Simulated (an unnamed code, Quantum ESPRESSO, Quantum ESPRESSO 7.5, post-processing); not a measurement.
**Charging Rh(100), 5 layers**

Wanted: the capacitance of Rh(100), 5 layers by the effective screening medium.

Main program and level: Quantum ESPRESSO 7.5; plane-wave DFT, PBE, GBRV ultrasoft pseudopotentials (geometry by the unnamed code with PAW datasets; geometry under PBE).

**Measured values to reproduce.**

“Anisotropic work function of elemental crystals” (2019, arxiv:1902.07811) quotes from earlier work for Rh (clean (100) face): work function (clean (100) face) 5.3 eV.

Most raw output is cut from this account.

### 1. Starting point

The cell holds 5 atoms: 5 Rh. Its edges and angles: a = 2.687 Å, b = 2.687 Å, c = 22.600 Å, α = 90.0°, β = 90.0°, γ = 90.0°. It derives from Rh. Vacuum lies along c.

### 2. Geometry from the unnamed code

The geometry comes first, from a plane-wave PAW code, so that the later runs on this slab share one structure.

File input.yaml:

```yaml
crystal:
  lattice:
    - [2.6870057685, 0.0, 0.0]
    - [0.0, 2.6870057685, 0.0]
    - [0.0, 0.0, 22.6]
  atoms:
    - { symbol: Rh, position: [0.0, 0.0, 0.3318584071] }
    - { symbol: Rh, position: [0.5, 0.5, 0.4159292035] }
    - { symbol: Rh, position: [0.0, 0.0, 0.5] }
    - { symbol: Rh, position: [0.5, 0.5, 0.5840707965] }
    - { symbol: Rh, position: [0.0, 0.0, 0.6681415929] }
kpoints:
  mp_grid: { grid: [10, 10, 1] }
hamiltonian:
  xc: pbe
scf:
  occupations: { method: fermi_dirac, width: 0.1 }
  convergence: { dr2_threshold: 1.0e-08 }
efield:
  axis: 3
  dipole_correction: true
  ramp_position: 0.97
  ramp_width: 0.04
relax:
  f_tol: 0.01
  constraints: [{ sites: [0, 1, 2] }]
output:
  write_potential: true
  write_density: true
  volumetric_format: npy
```

Launch:

```sh
dft run input.yaml --threads 4 --pin off --max-ram 8192MiB --backend cpu --events-out ev --progress --plain --runs-dir out
```

Elapsed: 25 s, on 4 threads of Arm Neoverse N1, shared host; peak memory 0.52 GiB.

The steps of the relaxation:

| step | energy less that of the first step (eV) | largest force component (eV/Å) |
| --- | --- | --- |
| 1 | 0.0000 | 0.6414 |
| 2 | -0.0162 | 0.1174 |
| 3 | -0.0167 | 0.0016 |

Forces are held to the 8 operations that the run works with; a distortion that breaks them can't arise in this run.

The atoms that moved most (Å):

```
atom     dx     dy     dz  length
 Rh4  0.000  0.000  0.053   0.053
```

The relaxation lowers the energy by 3 meV an atom. Held were the atoms numbered 1, 2 and 3; the forces quoted are those on the free ones.

Numbers from this step:

```
free energy                     : -32012.4034 eV
energy at zero smearing         : -32012.2755 eV
smearing term TS                : 0.2558 eV
Fermi energy                    : 6.509 eV
symmetry operations             : 8
work function of the upper face : 5.081 eV
work function of the lower face : 5.055 eV
dipole along the normal         : -0.001056 e·Å
```

### 3. Self-consistent run: charge -0.0217 e

ESM with bc3 puts vacuum below and a metal electrode at the cell's upper end, z = c/2, which holds the counter charge and sets the zero of potential. tot_charge counts missing electrons, so a negative value adds electrons. The energies and forces that the log prints for charged cells are not used here.

Level of this step: plane-wave DFT, PBE, GBRV ultrasoft pseudopotentials (Quantum ESPRESSO 7.5).

File q0.in:

```
&control
  prefix = 'q0'
  outdir = './out'
  pseudo_dir = './pseudo'
  calculation = 'scf'
  tprnfor = .true.
/
&system
  ibrav = 0
  nat = 5
  ntyp = 1
  ecutwfc = 40
  ecutrho = 200
  occupations = 'smearing'
  smearing = 'mv'
  degauss = 0.02
  assume_isolated = 'esm'
  esm_bc = 'bc3'
  tot_charge = -0.0217
/
&electrons
  conv_thr = 1e-08
  mixing_beta = 0.4
  electron_maxstep = 120
  mixing_mode = 'local-TF'
/
ATOMIC_SPECIES
  Rh  102.9055  rh_pbe_v1.4.uspp.F.UPF
CELL_PARAMETERS angstrom
  2.68700576850000 0.00000000000000 0.00000000000000
  0.00000000000000 2.68700576850000 0.00000000000000
  0.00000000000000 0.00000000000000 22.60000000000000
ATOMIC_POSITIONS crystal
  Rh  0.000000000000 0.000000000000 -0.146048524770
  Rh  0.500000000000 0.500000000000 -0.061977728370
  Rh  0.000000000000 0.000000000000 0.022093068130
  Rh  0.500000000000 0.500000000000 0.108499502727
  Rh  -0.000000000000 0.000000000000 0.190296312380
K_POINTS automatic
  10 10 1 0 0 0
```

Launch:

```sh
OMP_NUM_THREADS=1 mpirun -n 4 pw.x -nk 4 -in q0.in > q0.out
```

Numbers from this step:

| Property | Result |
| --- | --- |
| Fermi energy | -2.258 eV |
| vacuum line at the lower end of the cell, over the Fermi level | 5.080 eV |
| slope of the potential above | -0.5439 eV/Å |
| vacuum line at the upper end of the cell, over the Fermi level | 2.257 eV |

Electrostatic potential energy of an electron; zero at the Fermi level. Potential energy, planar mean against z:

| z (Å) | potential energy, planar mean (eV) |
| --- | --- |
| -11.0 | 5.08 |
| -10.5 | 5.08 |
| -10.0 | 5.08 |
| -9.5 | 5.08 |
| -9.0 | 5.08 |
| -8.5 | 5.08 |
| -8.0 | 5.08 |
| -7.5 | 5.08 |
| -7.0 | 5.08 |
| -6.5 | 5.07 |
| -6.0 | 5.03 |
| -5.5 | 4.91 |
| -5.0 | 4.46 |
| -4.5 | 2.75 |
| -4.0 | -4.24 |
| -3.5 | -14.3 |
| -3.0 | -13.0 |
| -2.5 | -3.95 |
| -2.0 | -7.57 |
| -1.5 | -15.6 |
| -1.0 | -11.7 |
| -0.5 | -3.62 |
| 0.0 | -9.74 |
| 0.5 | -15.9 |
| 1.0 | -9.62 |
| 1.5 | -2.80 |
| 2.0 | -10.7 |
| 2.5 | -15.9 |
| 3.0 | -8.86 |
| 3.5 | -4.46 |
| 4.0 | -13.1 |
| 4.5 | -14.4 |
| 5.0 | -4.23 |
| 5.5 | 2.75 |
| 6.0 | 4.36 |
| 6.5 | 4.63 |
| 7.0 | 4.52 |
| 7.5 | 4.30 |
| 8.0 | 4.04 |
| 8.5 | 3.78 |
| 9.0 | 3.51 |
| 9.5 | 3.24 |
| 10.0 | 2.96 |
| 10.5 | 2.69 |
| 11.0 | 2.42 |

The run needed 39 iterations to bring the estimated error under 1e-08 Ry.

Inside the slab this potential holds the local part of the pseudopotentials, which can be repulsive at the nuclei; only its value in the vacuum has a meaning of its own.

Gauss's law asks for a slope of 180.95 q/A = -0.544 eV/Å in the gap; the run gives -0.544.

### 4. Ground state: charge -0.0108 e

The charge is stepped; where the run before has converged, its density is the start.

q1.in, as its differences from the input of step 3:

```diff
@@ -1,3 +1,3 @@
 &control
-  prefix = 'q0'
+  prefix = 'q1'
   outdir = './out'
@@ -18,3 +18,3 @@
   esm_bc = 'bc3'
-  tot_charge = -0.0217
+  tot_charge = -0.0108
 /
@@ -25,2 +25,3 @@
   mixing_mode = 'local-TF'
+  startingpot = 'file'
 /
```

Launch:

```sh
cp -r out/q0.save out/q1.save
OMP_NUM_THREADS=1 mpirun -n 4 pw.x -nk 4 -in q1.in > q1.out
```

This step gave:

```
Fermi energy                                                   : -3.687 eV
vacuum line at the lower end of the cell, over the Fermi level : 5.087 eV
slope of the potential above                                   : -0.2707 eV/Å
vacuum line at the upper end of the cell, over the Fermi level : 3.687 eV
```

The electrode's potential over the Fermi level goes from 2.257 to 3.687 eV, the far face's from 5.080 to 5.087 eV.

### 5. SCF with pw.x

q2.in, as its differences from the input of step 4:

```diff
@@ -1,3 +1,3 @@
 &control
-  prefix = 'q1'
+  prefix = 'q2'
   outdir = './out'
@@ -18,3 +18,3 @@
   esm_bc = 'bc3'
-  tot_charge = -0.0108
+  tot_charge = 0.0
 /
```

Launch:

```sh
cp -r out/q1.save out/q2.save
OMP_NUM_THREADS=1 mpirun -n 4 pw.x -nk 4 -in q2.in > q2.out
```

Read from the output:

* Fermi energy: -5.123 eV
* vacuum line at the lower end of the cell, over the Fermi level: 5.095 eV
* slope of the potential above: 3.31e-5 eV/Å
* vacuum line at the upper end of the cell, over the Fermi level: 5.123 eV

The run needed 25 iterations to bring the estimated error under 1e-08 Ry.

The electrode's potential over the Fermi level goes from 3.687 to 5.123 eV, the far face's from 5.087 to 5.095 eV.

### 6. Self-consistent run: charge 0.0108 e

q3.in, as its differences from the input of step 5:

```diff
@@ -1,3 +1,3 @@
 &control
-  prefix = 'q2'
+  prefix = 'q3'
   outdir = './out'
@@ -18,3 +18,3 @@
   esm_bc = 'bc3'
-  tot_charge = 0.0
+  tot_charge = 0.0108
 /
```

Launch:

```sh
cp -r out/q2.save out/q3.save
OMP_NUM_THREADS=1 mpirun -n 4 pw.x -nk 4 -in q3.in > q3.out
```

This step gave:

```
Fermi energy                                                   : -6.573 eV
vacuum line at the lower end of the cell, over the Fermi level : 5.091 eV
slope of the potential above                                   : 0.2708 eV/Å
vacuum line at the upper end of the cell, over the Fermi level : 6.573 eV
```

The electrode's potential over the Fermi level goes from 5.123 to 6.573 eV, the far face's from 5.095 to 5.091 eV.

### 7. Ground state: charge 0.0217 e

q4.in, as its differences from the input of step 6:

```diff
@@ -1,3 +1,3 @@
 &control
-  prefix = 'q3'
+  prefix = 'q4'
   outdir = './out'
@@ -18,3 +18,3 @@
   esm_bc = 'bc3'
-  tot_charge = 0.0108
+  tot_charge = 0.0217
 /
```

Launch:

```sh
cp -r out/q3.save out/q4.save
OMP_NUM_THREADS=1 mpirun -n 4 pw.x -nk 4 -in q4.in > q4.out
```

Read from the output:

| Item | Value |
| --- | --- |
| Fermi energy | -8.050 eV |
| vacuum line at the lower end of the cell, over the Fermi level | 5.101 eV |
| slope of the potential above | 0.5440 eV/Å |
| vacuum line at the upper end of the cell, over the Fermi level | 8.050 eV |

The electrode's potential over the Fermi level goes from 6.573 to 8.050 eV, the far face's from 5.091 to 5.101 eV.

### 8. SCF with pw.x: charge 0.0433 e

q5.in, as its differences from the input of step 7:

```diff
@@ -1,3 +1,3 @@
 &control
-  prefix = 'q4'
+  prefix = 'q5'
   outdir = './out'
@@ -18,3 +18,3 @@
   esm_bc = 'bc3'
-  tot_charge = 0.0217
+  tot_charge = 0.0433
 /
```

Launch:

```sh
cp -r out/q4.save out/q5.save
OMP_NUM_THREADS=1 mpirun -n 4 pw.x -nk 4 -in q5.in > q5.out
```

Numbers from this step:

```
Fermi energy                                                   : -11.01 eV
slope of the potential above                                   : 1.085 eV/Å
vacuum line at the upper end of the cell, over the Fermi level : 11.01 eV
```

The electrode's potential over the Fermi level goes from 8.050 to 11.008 eV, the far face's from 5.101 to 5.101 eV.

Gauss's law asks for a slope of 180.95 q/A = 1.085 eV/Å in the gap; the run gives 1.085.

Each curve counts from the Fermi level of its own run.

The potential energy (potential at -0.0217 e) oscillates, so the rows of the table below give means over windows of 1.92 Å about each position, cut where the curve ends. Its maxima inside the range that stand out by 2 % of the span (Å: eV): -2.4: -3.04, -0.5: -3.34, 1.5: -2.66, 3.4: -3.79, 6.5: 4.63. Its minima: -3.3: -15.6, -1.4: -15.9, 0.5: -15.9, 2.5: -16.0, 4.3: -15.7.

The runs together. Table of potential energy by z; means over each step:

```csv
z (Å),potential at -0.0217 e (eV),potential at -0.0108 e (eV),potential at 0 e (eV),potential at 0.0108 e (eV),potential at 0.0217 e (eV),potential at 0.0433 e (eV)
-10.34,5.08,5.09,5.10,5.09,5.10,5.10
-8.42,5.08,5.09,5.09,5.09,5.10,5.10
-6.50,5.05,5.06,5.06,5.06,5.07,5.07
-4.58,0.636,0.642,0.649,0.643,0.652,0.650
-2.66,-9.70,-9.69,-9.69,-9.70,-9.69,-9.69
-0.74,-10.0,-10.0,-10.0,-10.0,-10.0,-10.0
1.18,-9.56,-9.56,-9.55,-9.56,-9.55,-9.56
3.10,-10.3,-10.3,-10.3,-10.3,-10.3,-10.3
5.02,-5.06,-5.06,-5.05,-5.05,-5.04,-5.03
6.94,4.45,4.71,4.99,5.27,5.57,6.19
8.86,3.58,4.35,5.12,5.91,6.72,8.36
10.78,2.69,3.90,5.12,6.36,7.62,10.1
```

### 9. Potential against charge, and the capacitance

This step gave:

| Property | Result |
| --- | --- |
| mean capacitance (straight-line fit) | 1.648 μF/cm² |
| effective gap ε₀/C | 5.374 Å |

The electrode's potential less the Fermi level by charge of the slab:

```
charge of the slab (1e13 e/cm²)  electrode's potential less the Fermi level (eV)
                          -3.01                                             2.26
                          -1.50                                             3.69
                           0.00                                             5.12
                           1.50                                             6.57
                           3.01                                             8.05
                           6.00                                             11.0
```

Differential capacitance against charge of the slab:

```
charge of the slab (1e13 e/cm²)  differential capacitance (μF/cm²)
                          -2.25                               1.69
                          -0.75                               1.67
                           0.75                               1.65
                           2.25                               1.64
                           4.50                               1.62
```

### 10. Ground state: constant Fermi level -4.5 eV

GC-SCF turns the question round: the Fermi level is set (gcscf_mu, against the electrode) and the charge is found.

mu0.in, as its differences from the input of step 8:

```diff
@@ -1,3 +1,3 @@
 &control
-  prefix = 'q5'
+  prefix = 'mu0'
   outdir = './out'
@@ -18,10 +18,14 @@
   esm_bc = 'bc3'
-  tot_charge = 0.0433
+  lgcscf = .true.
+  gcscf_mu = -4.5
+  gcscf_conv_thr = 0.001
 /
 &electrons
-  conv_thr = 1e-08
-  mixing_beta = 0.4
-  electron_maxstep = 120
-  mixing_mode = 'local-TF'
-  startingpot = 'file'
+  conv_thr = 1e-09
+  mixing_beta = 0.2
+  electron_maxstep = 160
+  mixing_mode = 'TF'
+  diagonalization = 'rmm-davidson'
+  diago_rmm_conv = .false.
+  diago_full_acc = .true.
 /
```

Launch:

```sh
OMP_NUM_THREADS=1 mpirun -n 4 pw.x -nk 4 -in mu0.in > mu0.out
```

This step gave:

```
Fermi energy                                                   : -4.5 eV
charge found by GC-SCF                                         : -0.004658 e
vacuum line at the lower end of the cell, over the Fermi level : 5.083 eV
slope of the potential above                                   : -0.1167 eV/Å
vacuum line at the upper end of the cell, over the Fermi level : 4.500 eV
```

Electrostatic potential energy of an electron; zero at the Fermi level. Table of potential energy, planar mean by z:

| z (Å) | potential energy, planar mean (eV) |
| --- | --- |
| -11.0 | 5.08 |
| -10.5 | 5.08 |
| -10.0 | 5.08 |
| -9.5 | 5.08 |
| -9.0 | 5.08 |
| -8.5 | 5.08 |
| -8.0 | 5.08 |
| -7.5 | 5.08 |
| -7.0 | 5.08 |
| -6.5 | 5.07 |
| -6.0 | 5.04 |
| -5.5 | 4.91 |
| -5.0 | 4.46 |
| -4.5 | 2.75 |
| -4.0 | -4.24 |
| -3.5 | -14.3 |
| -3.0 | -13.0 |
| -2.5 | -3.95 |
| -2.0 | -7.58 |
| -1.5 | -15.6 |
| -1.0 | -11.7 |
| -0.5 | -3.63 |
| 0.0 | -9.74 |
| 0.5 | -15.9 |
| 1.0 | -9.62 |
| 1.5 | -2.80 |
| 2.0 | -10.7 |
| 2.5 | -15.9 |
| 3.0 | -8.86 |
| 3.5 | -4.46 |
| 4.0 | -13.1 |
| 4.5 | -14.4 |
| 5.0 | -4.24 |
| 5.5 | 2.75 |
| 6.0 | 4.46 |
| 6.5 | 4.87 |
| 7.0 | 4.95 |
| 7.5 | 4.93 |
| 8.0 | 4.88 |
| 8.5 | 4.83 |
| 9.0 | 4.77 |
| 9.5 | 4.71 |
| 10.0 | 4.65 |
| 10.5 | 4.59 |
| 11.0 | 4.53 |

Gauss's law asks for a slope of 180.95 q/A = -0.117 eV/Å in the gap; the run gives -0.117.

### 11. SCF with pw.x: constant Fermi level -5.0 eV

mu1.in, as its differences from the input of step 10:

```diff
@@ -1,3 +1,3 @@
 &control
-  prefix = 'mu0'
+  prefix = 'mu1'
   outdir = './out'
@@ -19,3 +19,3 @@
   lgcscf = .true.
-  gcscf_mu = -4.5
+  gcscf_mu = -5.0
   gcscf_conv_thr = 0.001
```

Launch:

```sh
OMP_NUM_THREADS=1 mpirun -n 4 pw.x -nk 4 -in mu1.in > mu1.out
```

Numbers from this step:

- Fermi energy: -5.000 eV
- charge found by GC-SCF: -9.18e-4 e
- vacuum line at the lower end of the cell, over the Fermi level: 5.092 eV
- slope of the potential above: -0.02298 eV/Å
- vacuum line at the upper end of the cell, over the Fermi level: 5.000 eV

Gauss's law asks for a slope of 180.95 q/A = -0.023 eV/Å in the gap; the run gives -0.023.

(Part 1 of 2 ends here.)

[Logs are printed without paths, hosts, clocks, repeated set-up lines and the standing remarks that a program may print on its own settings, such as how far it seeks lower states.]

[Hosts, paths, dates, database ids (printed as entryN), source tags and the programs' standing remarks are cut or masked in the printed files.]

[Maps of the electrostatic potential energy from the unnamed code leave out the sawtooth potential of an applied field or a dipole correction, so their vacuum need not be flat; planar profiles and work functions include it.]
